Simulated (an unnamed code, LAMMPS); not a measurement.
**Glassy 61Al2O3-39P2O5 (mol %) (104 atoms): cheaper and dearer calculations compared**

One fixed geometry of glassy 61Al2O3-39P2O5 (mol %) (104 atoms) is solved on a ladder of settings. A setting counts as converged where the r.m.s. difference of forces stays under 1 % of the r.m.s. force.

Main program and level: unnamed code; Kohn-Sham DFT, PBE, PAW (set soft_2), plane waves.

## (1) The starting structure

The cell holds 104 atoms: 22 Al, 14 P and 68 O. Its edges and angles: a = 10.789 Å, b = 10.789 Å, c = 10.789 Å, α = 90.0°, β = 90.0°, γ = 90.0°. 104 atoms (22 Al, 14 P, 68 O) placed at random at 2.66 g/cm³, melted at 4000 K for 10 ps at fixed volume with the Morse and Coulomb pair potential with partial charges (Pedone, Malavasi, Menziani, Cormack and Segre, J. Phys. Chem. B 110, 11780 (2006)). Quenched from 4000 K to 300 K at 50 K/ps and fixed volume, held 10 ps at zero pressure.

Before any run, some limits are plain. The quench rate of 50 K/ps far exceeds what a furnace or splat quench reaches, so expect more defects and frozen-in strain than in a real sample. The starting topology of bonds comes from the classical model, and needn't be the one that DFT or experiment would give. The Brillouin zone is sampled at Γ only, in a cell whose shortest periodic width is 11 Å.

## (2) Making the structure

A classical potential makes the cell.

This step: classical MD, Morse and Coulomb pair potential with partial charges (Pedone, Malavasi, Menziani, Cormack and Segre, J. Phys. Chem. B 110, 11780 (2006)) (LAMMPS 22 Jul 2025 - Update 4).

The input, in.lmp:

```
# melt-quench of Al22P14O68
units metal
atom_style charge
boundary p p p
region box block 0 10.9653 0 10.9653 0 10.9653
create_box 3 box
mass 1 26.9815   # Al
mass 2 30.9738   # P
mass 3 15.9990   # O
create_atoms 1 random 22 624617 NULL overlap 1.5 maxtry 2000
create_atoms 2 random 14 624624 NULL overlap 1.5 maxtry 2000
create_atoms 3 random 68 624631 NULL overlap 1.5 maxtry 2000
pair_style hybrid/overlay pedone 5.5 coul/long 8.0
pair_coeff * * coul/long
pair_coeff 1 3 pedone 0.361581 1.900442 2.164818 0.9   # Al-O
pair_coeff 2 3 pedone 0.831326 2.585833 1.800790 1   # P-O
pair_coeff 3 3 pedone 0.042395 1.379316 3.618701 22   # O-O
set type 1 charge 1.8
set type 2 charge 3
set type 3 charge -1.2
kspace_style pppm 1.0e-4
neigh_modify delay 0 every 1 check yes
thermo_style custom step time temp pe press density
thermo_modify norm yes
timestep 0.002
thermo 100
min_style cg
minimize 1e-4 1e-4 200 2000
reset_timestep 0
velocity all create 4000 624618 mom yes dist gaussian
fix lim all nve/limit 0.05
fix lan all langevin 4000 4000 0.2 624619 zero yes
thermo 500
run 1000 post no
# [... 7 lines left out ...]
fix md all nvt temp 4000 300 0.2
run 37000 post no
unfix md
thermo 1666
fix md all npt temp 300 300 0.2 iso 0 0 2
run 5000 post no
unfix md
write_dump all custom glass.dump id type xs ys zs modify sort id
```

Started as:

```sh
lmp -in in.lmp -log none -nocite
```

Numbers of over 12 decimals in the logs are rounded to 6 here.

Log:

```text
LAMMPS (22 Jul 2025 - Update 4)
Created orthogonal box = (0 0 0) to (10.9653 10.9653 10.9653)
Created 22 atoms
Created 14 atoms
Created 68 atoms
PPPM initialization ...
  G vector (1/distance) = 0.38173902
  grid = 12 12 12
  estimated relative force accuracy = 7.0637898e-05
   Step          Time           Temp          PotEng         Press         Density
         0   0              0              1.5755064      929134.56      2.6639763
        85   0.17           0             -17.715493     -17368.968      2.6639763
85 steps with 104 atoms
Minimization stats:
  Stopping criterion = energy tolerance
  Energy initial, next-to-last, final =
      1.57550636512269  -17.7141043559136  -17.7154929723766
  Force two-norm initial, final = 407.64197 3.9469864
  Iterations, force evaluations = 85 113
   Step          Time           Temp          PotEng         Press         Density
[... 7 lines left out ...]
      2499   4.998          3753.7554     -17.359578      27910.583      2.6639763
      3332   6.664          3968.8459     -17.211824      15850.986      2.6639763
      4165   8.33           4198.3305     -17.401052      38790.761      2.6639763
      4998   9.996          4390.8285     -17.351738      37875.395      2.6639763
      5831   11.662         4308.4929     -17.226534      13699.166      2.6639763
[... 1 line left out ...]
5000 steps with 104 atoms
   Step          Time           Temp          PotEng         Press         Density
[... 12 lines left out ...]
37000 steps with 104 atoms
   Step          Time           Temp          PotEng         Press         Density
[... 1 line left out ...]
     43316   86.632         307.41629     -17.999889     -22113.339      2.7312566
     44982   89.964         299.36728     -17.997268      1084.4678      2.7876379
     46648   93.296         293.47644     -17.991553     -2573.6954      2.8038909
     48000   96             324.63042     -17.997308      1702.425       2.7970523
5000 steps with 104 atoms
```

## (3) Plane-wave single point

The first run fixes the reference, at a cutoff of 420 eV.

The input, input.yaml:

```yaml
crystal:
  lattice:
    - [10.78857, 0.0, 0.0]
    - [0.0, 10.78857, 0.0]
    - [0.0, 0.0, 10.78857]
  atoms:
    - { symbol: Al, position: [0.52386, 0.86563, 0.90522] }
    - { symbol: Al, position: [0.39853, 0.52389, 0.13675] }
    - { symbol: Al, position: [0.92822, 0.16323, 0.83814] }
    - { symbol: Al, position: [0.63259, 0.66209, 0.41824] }
    - { symbol: Al, position: [0.66793, 0.00281, 0.76927] }
    - { symbol: Al, position: [0.774, 0.38483, 0.96093] }
    - { symbol: Al, position: [0.51207, 0.03757, 0.17062] }
    - { symbol: Al, position: [0.55597, 0.7942, 0.61629] }
    - { symbol: Al, position: [0.04893, 0.43276, 0.8461] }
    - { symbol: Al, position: [0.31855, 0.17914, 0.55855] }
    - { symbol: Al, position: [0.35089, 0.71685, 0.29904] }
    - { symbol: Al, position: [0.69934, 0.3969, 0.26419] }
    - { symbol: Al, position: [0.54728, 0.49879, 0.63096] }
    - { symbol: Al, position: [0.28966, 0.77097, 0.98211] }
    - { symbol: Al, position: [0.83081, 0.98304, 0.01375] }
    - { symbol: Al, position: [0.72027, 0.23745, 0.63193] }
    - { symbol: Al, position: [0.03399, 0.60474, 0.64851] }
    - { symbol: Al, position: [0.93932, 0.49791, 0.13847] }
    - { symbol: Al, position: [0.12227, 0.22608, 0.3497] }
    - { symbol: Al, position: [0.11789, 0.056, 0.9971] }
    - { symbol: Al, position: [0.87584, 0.87152, 0.35531] }
    - { symbol: Al, position: [0.14384, 0.98913, 0.70272] }
    - { symbol: P, position: [0.89114, 0.86681, 0.65402] }
    - { symbol: P, position: [0.34158, 0.37047, 0.79095] }
    - { symbol: P, position: [0.05555, 0.64088, 0.36155] }
    - { symbol: P, position: [0.00071, 0.3037, 0.61054] }
    - { symbol: P, position: [0.24507, 0.99857, 0.24542] }
    - { symbol: P, position: [0.69436, 0.80643, 0.18234] }
    - { symbol: P, position: [0.18343, 0.34112, 0.08877] }
    - { symbol: P, position: [0.432, 0.39562, 0.37804] }
    - { symbol: P, position: [0.28345, 0.72265, 0.69869] }
    - { symbol: P, position: [0.57359, 0.04093, 0.47069] }
    - { symbol: P, position: [0.53966, 0.20288, 0.91928] }
    - { symbol: P, position: [0.62337, 0.60759, 0.99163] }
    - { symbol: P, position: [0.84974, 0.1608, 0.25339] }
    - { symbol: P, position: [0.99692, 0.70147, 0.94914] }
    - { symbol: O, position: [0.34528, 0.29618, 0.41709] }
    - { symbol: O, position: [0.39502, 0.89321, 0.98635] }
    - { symbol: O, position: [0.6853, 0.95103, 0.93082] }
    - { symbol: O, position: [0.34347, 0.67369, 0.11929] }
    - { symbol: O, position: [0.02055, 0.43027, 0.67207] }
    - { symbol: O, position: [0.53959, 0.51662, 0.06499] }
    - { symbol: O, position: [0.19792, 0.6192, 0.66431] }
    - { symbol: O, position: [0.37747, 0.49943, 0.29115] }
    - { symbol: O, position: [0.2877, 0.87086, 0.28585] }
    - { symbol: O, position: [0.93026, 0.81918, 0.91964] }
    - { symbol: O, position: [0.18898, 0.07865, 0.34696] }
    - { symbol: O, position: [0.9065, 0.34086, 0.89011] }
    - { symbol: O, position: [0.07464, 0.42384, 0.05274] }
    - { symbol: O, position: [0.80689, 0.87881, 0.1357] }
    - { symbol: O, position: [0.55868, 0.12242, 0.80742] }
    - { symbol: O, position: [0.58978, 0.06047, 0.33082] }
    - { symbol: O, position: [0.92949, 0.63226, 0.04754] }
    - { symbol: O, position: [0.42543, 0.28877, 0.8818] }
    - { symbol: O, position: [0.79177, 0.1228, 0.12672] }
    - { symbol: O, position: [0.49436, 0.70945, 0.34938] }
    - { symbol: O, position: [0.01487, 0.54133, 0.26668] }
    - { symbol: O, position: [0.19554, 0.6621, 0.35695] }
    - { symbol: O, position: [0.57972, 0.8859, 0.16221] }
    - { symbol: O, position: [0.97947, 0.96644, 0.68908] }
    - { symbol: O, position: [0.76345, 0.88266, 0.70034] }
    - { symbol: O, position: [0.12649, 0.74292, 0.98374] }
    - { symbol: O, position: [0.59292, 0.90631, 0.50582] }
    - { symbol: O, position: [0.31737, 0.71519, 0.83461] }
    - { symbol: O, position: [0.01026, 0.60384, 0.48889] }
    - { symbol: O, position: [0.85993, 0.04176, 0.32624] }
    - { symbol: O, position: [0.20715, 0.08668, 0.60708] }
    - { symbol: O, position: [0.44572, 0.08614, 0.50995] }
    - { symbol: O, position: [0.73028, 0.77976, 0.31609] }
    - { symbol: O, position: [0.98772, 0.75876, 0.32972] }
    - { symbol: O, position: [0.16708, 0.99686, 0.86534] }
    - { symbol: O, position: [0.4765, 0.46287, 0.48992] }
    - { symbol: O, position: [0.02351, 0.2151, 0.72028] }
    - { symbol: O, position: [0.7187, 0.53797, 0.91587] }
    - { symbol: O, position: [0.15407, 0.983, 0.13361] }
    - { symbol: O, position: [0.30142, 0.42049, 0.06912] }
    - { symbol: O, position: [0.52073, 0.13274, 0.04045] }
    - { symbol: O, position: [0.78286, 0.13343, 0.76287] }
    [... 20 atom lines left out ...]
    - { symbol: O, position: [0.56337, 0.7072, 0.91782] }
    - { symbol: O, position: [0.16936, 0.21569, 0.02454] }
    - { symbol: O, position: [0.64871, 0.28927, 0.94242] }
    - { symbol: O, position: [0.02571, 0.59438, 0.85365] }
    - { symbol: O, position: [0.87915, 0.87467, 0.5138] }
    - { symbol: O, position: [0.53678, 0.34784, 0.29625] }
kpoints:
  mp_grid: { grid: [1, 1, 1] }
hamiltonian:
  xc: pbe
scf:
  occupations: { method: fixed }
output:
  forces: true
  stress: true
  populations: true
  dos:
    method: { smearing: { sigma: 0.1 } }
    de: 0.1
    projected: { site_lists: { Al: [Al], O: [O], P: [P] } }
  eigenvalues: true
  write_density: true
  write_potential: true
  volumetric_format: npy
```

Started as:

```sh
dft run input.yaml --threads 4 --pin off --max-ram 8192MiB --backend cpu --events-out ev --progress --plain --runs-dir out
```

Log:

```text
Engine: dft, aarch64-unknown-linux-gnu
Pseudopotentials: kind: paw
Pseudopotential: Al, paw, valence charge 3, recommended cutoff 420 eV (normal), Al.paw
Pseudopotential: P, paw, valence charge 5, recommended cutoff 420 eV (normal), P.paw
Pseudopotential: O, paw, valence charge 6, recommended cutoff 420 eV (normal), O.paw
Functional definition: PBE
  parameter kappa = 0.804
  parameter beta = 0.066725
  exchange = pbe_x(kappa = kappa, mu = beta*pi^2/3)
  correlation = pbe_c(beta = beta)
Crystal: 104 atoms, lattice volume = 1255.717 Å³
Basis set: ecut = 420 eV, 24573 PW (Γ), exchange–correlation on 150×150×150 points (8 copies of the dense FFT grid, shifted against one another)
Bands: 376, of which v1, the nominal top of the filled ones, is band 272 counted from 1 (271 counted from 0)
Symmetry: 1 space group operations
Space group: P1 (ITA 1), of the structure as read, at distance tolerance 1.1e-4 Å
k-points: 1
Non-local potential: Al, projectors of the file, l = 0: 2, l = 1: 2, l = 2: 1
Non-local potential: P, projectors of the file, l = 0: 2, l = 1: 2, l = 2: 2
Non-local potential: O, projectors of the file, l = 0: 2, l = 1: 2, l = 2: 1
PAW form: soft (Blöchl's): semilocal exchange-correlation on the pseudo side does not see the compensation charge
PAW one-centre angular grid: Al, 110 points (default); XC on 64 Gauss nodes
PAW one-centre angular grid: P, 110 points (default); XC on 64 Gauss nodes
PAW one-centre angular grid: O, 110 points (default); XC on 64 Gauss nodes
Initial density: superposition of atomic densities (neutral atoms: chi_scale 0, normalization atom), corrected by the library's trained network
Initial wavefunctions: pseudopotential atomic-orbital guess
Functional: x = pbe(κ = 0.804, μ = 0.219515), c = pbe(β = 0.066725)
SCF iter   1: F=—  HF=-61078.093223 eV  |F-HF|=—  |Δ(HF+E_count)|=         —  Δρ=2.67e-3  dr2=1.40e-1  ethr=1.77e-3  ⟨swp⟩=6.0  Hψ=1504  notcnv=0  defer=102
preconditioner: auto → Resta (q_TF=auto, 2.373 Å⁻¹)  ε∞=3.2  [insulator: Δε(μ)=3.514 eV  Ē_g=16.480 eV  n_scr=256 (ndim 8)  ℏωp=24.4 eV  f_vac=0.104  ε∞_Penn≈3.2]
SCF iter   2: F=—  HF=-61078.080796 eV  |F-HF|=—  |Δ(HF+E_count)|=   1.24e-2  Δρ=1.43e-3  dr2=3.37e-2  ethr=2.57e-5  ⟨swp⟩=3.0  Hψ=703  notcnv=0  defer=102
SCF iter   3: F=—  HF=-61078.082287 eV  |F-HF|=—  |Δ(HF+E_count)|=   1.49e-3  Δρ=6.39e-4  dr2=7.53e-3  ethr=6.20e-6  ⟨swp⟩=3.0  Hψ=474  notcnv=0  defer=102
SCF iter   4: F=—  HF=-61078.081408 eV  |F-HF|=—  |Δ(HF+E_count)|=   8.80e-4  Δρ=2.12e-4  dr2=5.98e-4  ethr=1.38e-6  ⟨swp⟩=3.0  Hψ=493  notcnv=0  defer=102
SCF iter   5: F=—  HF=-61078.081455 eV  |F-HF|=—  |Δ(HF+E_count)|=   4.72e-5  Δρ=1.17e-4  dr2=1.41e-4  ethr=1.10e-7  ⟨swp⟩=3.0  Hψ=594  notcnv=0  defer=102
SCF iter   6: F=—  HF=-61078.081470 eV  |F-HF|=—  |Δ(HF+E_count)|=   1.48e-5  Δρ=3.27e-5  dr2=1.23e-5  ethr=2.59e-8  ⟨swp⟩=2.0  Hψ=527  notcnv=0  defer=102
SCF iter   7: F=—  HF=-61078.079466 eV  |F-HF|=—  |Δ(HF+E_count)|=   2.00e-3  Δρ=1.31e-5  dr2=2.05e-6  ethr=2.26e-9  ⟨swp⟩=3.0  Hψ=715  notcnv=0  defer=102
SCF iter   8: F=—  HF=-61078.079467 eV  |F-HF|=—  |Δ(HF+E_count)|=   1.29e-6  Δρ=6.82e-6  dr2=4.67e-7  ethr=3.76e-10  ⟨swp⟩=2.0  Hψ=542  notcnv=0  defer=102
SCF iter   9: F=-61078.079467 eV  HF=-61078.079467 eV  |F-HF|=1.51e-8  |Δ(HF+E_count)|=   5.34e-8  Δρ=2.04e-6  dr2=4.82e-8  ethr=1.84e-11  ⟨swp⟩=26.0  Hψ=4492  notcnv=0
SCF 1 converged in 9 iterations: F = -61078.079467 eV  dr2 = 4.82e-8
  greatest PAW one-centre occupation: 0.870 electrons in one spin orbital (limit 2), on the O atom at site 60 (counted from 0), in its partial waves of l = 0
SCF converged after 9 iterations
Free energy (F): -61078.079467 eV
Harris-Foulkes:  -61078.079467 eV  (|F-HF|=1.51e-8)
Internal energy: -61078.079467 eV  (E = F + TS)
E sigma→0 (E₀):  -61078.079467 eV
Fermi energy:    4.462771 eV
--- Per-component energies (eV) ---
  E_band       = -2007.415339
  E_kinetic    = 13820.502112
  E_local      = -34436.702314  (includes V_loc(G=0)·N_el)
  E_nonlocal   = 3914.467699
  E_hartree    = 12681.133749
  E_xc         = -6820.293272
  E_vxc        = -7978.587961  (∫ρ·V_xc dr)
  E_paw        = -29065.577502  (= ΣΔE_a)
  E_vpaw       = -2689.527868  (= ΣTr[D̂ρ^β])
  E_aug_tail   = 0.173481  (compensation charges beyond the density's cutoff)
  E_ewald      = -21171.783420
  E_smearing   = -0.000000  (= −TS)
  E_closure    = -0.000000  (closes the sum)
  Σ components = -61078.079467   (vs F -61078.079467, Δ=0.00e0)
--- Forces (eV/Å), atoms counted from 1 ---
  atom   1  Al     1.46920325     0.39458722    -0.44989814
  atom   2  Al    -1.01736319     0.55985735    -0.46635920
  atom   3  Al    -2.43188452     1.97430509    -2.63118073
  atom   4  Al    -0.61744449    -1.96317905    -2.04360762
  atom   5  Al     1.41034738     0.09268066     0.55236561
  atom   6  Al    -1.57219119     0.64003362     0.34816509
  atom   7  Al     1.00098577    -0.36396769     1.53619300
  atom   8  Al    -2.15647497     0.26096058     1.20953513
  atom   9  Al    -0.19121364    -0.81207986     1.59656547
  atom  10  Al     2.01119462     0.25762808    -0.79990454
  atom  11  Al    -3.56551533     0.09031322    -1.48563327
  atom  12  Al    -1.07264623     0.29032312     0.49770034
  atom  13  Al     0.28013597    -2.81226724     0.76140593
  atom  14  Al    -0.60763107    -0.23827232     1.47872990
[...]
atom 103  O     -0.61252713     0.03444913    -1.82356837
  atom 104  O      1.64334165    -1.15143653    -1.03763278
  max |Σ_I F_I| component: 2.21e-4 eV/Å
--- Stress (GPa, compression-positive) ---
        6.483169       0.585683      -1.031145
        0.585690       4.769016       0.316464
       -1.031153       0.316468       6.720989
  P = ⅓ Tr σ = 5.9911 GPa (59.911 kbar)
--- Band table (eV) ---
  k-point 0: bands = ["-19.0490", "-18.3718", "-18.0570", "-18.0077", [... 360 levels ...], "14.6232", "14.6347", "14.7061", "14.7413", "14.7826", "14.8494", "14.8536", "14.8867", "14.9454", "14.9514", "15.0097", "15.0381"]
--- Löwdin populations: 104 sites ---
  site symbol       q [e]
     0     Al      1.6465
     1     Al      1.6025
     2     Al      1.6131
[...]
103      O      6.7981
  spilling = 0.013416 (of n_electrons = 544.000000)
```

It took 26 s on 4 threads of Arm Neoverse V1, shared host; peak memory 1.6 GiB; 96 s of CPU time.

Reading the cycles: dr2 is the Hartree energy of the density residual (eV), the measure of convergence; HF is the Harris–Foulkes estimate of the energy, which meets the free energy F at convergence.

Read from the output:

- free energy: -61078.0795 eV
- free energy per atom: -587.2892 eV/atom
- SCF cycles: 9
- pressure: 5.991 GPa
- r.m.s. force component: 1.278 eV/Å
- longest force: 4.414 eV/Å
- Fermi energy: 4.463 eV
- gap (highest filled to lowest empty level): 3.398 eV
- spilling of the projection: 0.01342

The r.m.s. force component of 1.3 eV/Å and the pressure of 6.0 GPa set the scale for the differences below.

## (4) Cutoff 500 eV

A higher cutoff tests whether the basis of the reference is converged. It goes from 420 to 500 eV.

input.yaml, the sections that differ from step 3:

```yaml
output:
  forces: true
  stress: true
  populations: intrinsic
  dos:
    method: { smearing: { sigma: 0.08 } }
    de: 0.1
    projected: { site_lists: { Al: [Al], O: [O], P: [P] } }
  eigenvalues: true
basis:
  ecutwfc: "500 eV"
# crystal, kpoints, hamiltonian, scf: as in step 3
```

Log:

```text
[...]
Crystal: 104 atoms, lattice volume = 1255.717 Å³
Basis set: ecut = 500 eV, 31799 PW (Γ), exchange–correlation on 160×160×160 points (8 copies of the dense FFT grid, shifted against one another)
Bands: 376, of which v1, the nominal top of the filled ones, is band 272 counted from 1 (271 counted from 0)
Symmetry: 1 space group operations
[...]
k-points: 1
[...]
SCF iter   1: F=—  HF=-61078.444211 eV  |F-HF|=—  |Δ(HF+E_count)|=         —  Δρ=2.84e-3  dr2=1.41e-1  ethr=1.77e-3  ⟨swp⟩=6.0  Hψ=1511  notcnv=0  defer=102
[...]
SCF iter   8: F=—  HF=-61078.429768 eV  |F-HF|=—  |Δ(HF+E_count)|=   1.07e-6  Δρ=6.51e-6  dr2=4.42e-7  ethr=3.87e-10  ⟨swp⟩=3.0  Hψ=571  notcnv=0  defer=102
SCF iter   9: F=-61078.429768 eV  HF=-61078.429768 eV  |F-HF|=1.79e-8  |Δ(HF+E_count)|=   8.33e-8  Δρ=1.94e-6  dr2=4.42e-8  ethr=1.84e-11  ⟨swp⟩=20.0  Hψ=3109  notcnv=0
SCF 1 converged in 9 iterations: F = -61078.429768 eV  dr2 = 4.42e-8
[...]
SCF converged after 9 iterations
Free energy (F): -61078.429768 eV
[...]
Internal energy: -61078.429768 eV  (E = F + TS)
E sigma→0 (E₀):  -61078.429768 eV
Fermi energy:    4.462968 eV
[...]
Σ components = -61078.429768   (vs F -61078.429768, Δ=0.00e0)
--- Forces (eV/Å), atoms counted from 1 ---
  atom   1  Al     1.47026663     0.39514613    -0.45015995
  atom   2  Al    -1.01715103     0.55983007    -0.46626581
  atom   3  Al    -2.43190962     1.97513695    -2.63115899
  atom   4  Al    -0.61677478    -1.96223635    -2.04245163
[...]
atom 104  O      1.64608424    -1.15281003    -1.03869170
  max |Σ_I F_I| component: 1.08e-4 eV/Å
--- Stress (GPa, compression-positive) ---
        6.507103       0.585039      -1.032117
        0.585046       4.792634       0.316718
       -1.032126       0.316722       6.743003
  P = ⅓ Tr σ = 6.0142 GPa (60.142 kbar)
--- Band table (eV) ---
[...]
--- intrinsic populations: 104 sites ---
  site symbol       q [e]
     0     Al      1.6563
     1     Al      1.6145
     2     Al      1.6225
[...]
103      O      6.9045
  spilling = 0.000000 (of n_electrons = 544.000000)
```

It took 25 s on 4 threads; peak memory 1.9 GiB; 95 s of CPU time.

Forces differ from the reference by 1.1 meV/Å r.m.s., 0.085 % of their size, well within a tolerance of 1 %; the energy by -3.4 meV/atom and the pressure by +0.023 GPa.

[end of part 1 of 3]

[Logs are printed without paths, hosts, clocks, repeated set-up lines and the standing remarks that a program may print on its own settings, such as how far it seeks lower states.]

[Hosts, paths, dates, database ids (printed as entryN), source tags and the programs' standing remarks are cut or masked in the printed files.]
